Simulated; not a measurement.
## Liquid (Cs,Na)I at 1400 K (70 atoms): a reference run and its variants

Density of this cell: 2.22 g/cm³. The cell holds 70 atoms: 13 Cs, 22 Na and 35 I. Cell: a = 17.101 Å, b = 17.101 Å, c = 17.101 Å, α = 90.0°, β = 90.0°, γ = 90.0°. 70 atoms (13 Cs, 22 Na, 35 I) placed at random at 2.98 g/cm³, melted at 1600 K for 10 ps at fixed volume with the Lennard-Jones and Coulomb ion parameters for SPC/E (Joung and Cheatham, J. Phys. Chem. B 112, 9020 (2008)), full charges. Snapshot at the end of a hold of 15 ps at 1400 K and zero pressure.

Geometry: as built.

Reference run: Kohn-Sham DFT, PBE, PAW (set soft_2, large core), plane waves, cutoff 420 eV, Γ point, fermi-dirac smearing of 0.121 eV.

* r.m.s. force component: 0.4259 eV/Å
* pressure: 0.1684 GPa
* gap (highest filled to lowest empty level): 2.167 eV
* SCF cycles: 11
* time: 50 s on 8 threads of Intel Xeon Platinum 8259CL at 2.50GHz (Skylake/Cascade Lake), shared host

Q: Estimate how much each variant changes the results, and its time and memory.
- support functions low
- small-core PAW
- k-mesh 2×2×2
- r2SCAN+rVV10 (small core, 500 eV)
- functional r2SCAN (small core, 500 eV)
- cutoff 300 eV
- basis.ecutwfc = "18.4 Ry"

Each row is set against the plane-wave reference (Kohn-Sham DFT, PBE, PAW (set soft_2, large core), plane waves; r.m.s. force component 0.426 eV/Å). Energies are set beside the reference only for runs with its functional, potentials and electron count. The program adds a Pulay correction for the finite basis to its stress, so pressure follows the cutoff otherwise than in a code without one. Times are for 8 threads of Intel Xeon Platinum 8259CL at 2.50GHz (Skylake/Cascade Lake), shared host. The reference's time includes ELF and grids, which some other runs skip.

| run | Δ force, r.m.s. (meV/Å) | share of r.m.s. force (%) | Δ energy (meV/atom) | Δ pressure (GPa) | Δ gap (eV) | cycles | time | host memory (GiB) |
| --- | --- | --- | --- | --- | --- | --- | --- | --- |
| reference | - | - | - | - | - | 11 | 50 s | 5.4 |
| support functions low | 0.136 | 0.0319 | -0.803 | -1.0e-4 | -5.0e-4 | 13 | 3.8 min | 8.0 |
| small-core PAW | 0.541 | 0.127 | - | -0.0024 | 7.0e-4 | 8 | 51 s | 6.9 |
| k-mesh 2×2×2 | 0.24 | 0.0565 | -0.128 | -0.001 | 5.0e-4 | 11 | 5.9 min | 14 |
| r2SCAN+rVV10 (small core, 500 eV) | 31.8 | 7.47 | - | -0.273 | 0.557 | 8 | 7 min | 14 |
| functional r2SCAN (small core, 500 eV) | 31.8 | 7.47 | - | -0.0877 | 0.659 | 8 | 1.7 min | 13 |
| cutoff 300 eV | 1.96 | 0.460 | 54.0 | -0.0035 | 5.0e-4 | 11 | 25 s | 3.5 |
| basis.ecutwfc = "18.4 Ry" | 8.71 | 2.05 | 336 | 0.0056 | -0.009 | 11 | 20 s | 2.7 |

The change to small-core PAW moves the forces by 0.54 meV/Å r.m.s. (0.13 %). Left aside, for changing more than the model or being in doubt: r2SCAN+rVV10 (small core, 500 eV) (32 meV/Å) and functional r2SCAN (small core, 500 eV) (32 meV/Å). Among numerical settings the force difference runs from 0.14 meV/Å (support functions low) to 8.7 meV/Å (basis.ecutwfc = "18.4 Ry"). At 70 atoms the run with support functions low takes roughly 4.5 times the time of plane waves (whose run also made extra analyses, so the like-for-like ratio is larger), in 13 SCF cycles against 11. Differences between support functions and plane waves include what basis error the plane-wave run still has. 

[Hosts, paths, dates, database ids (printed as entryN), source tags and the programs' standing remarks are cut or masked in the printed files.]
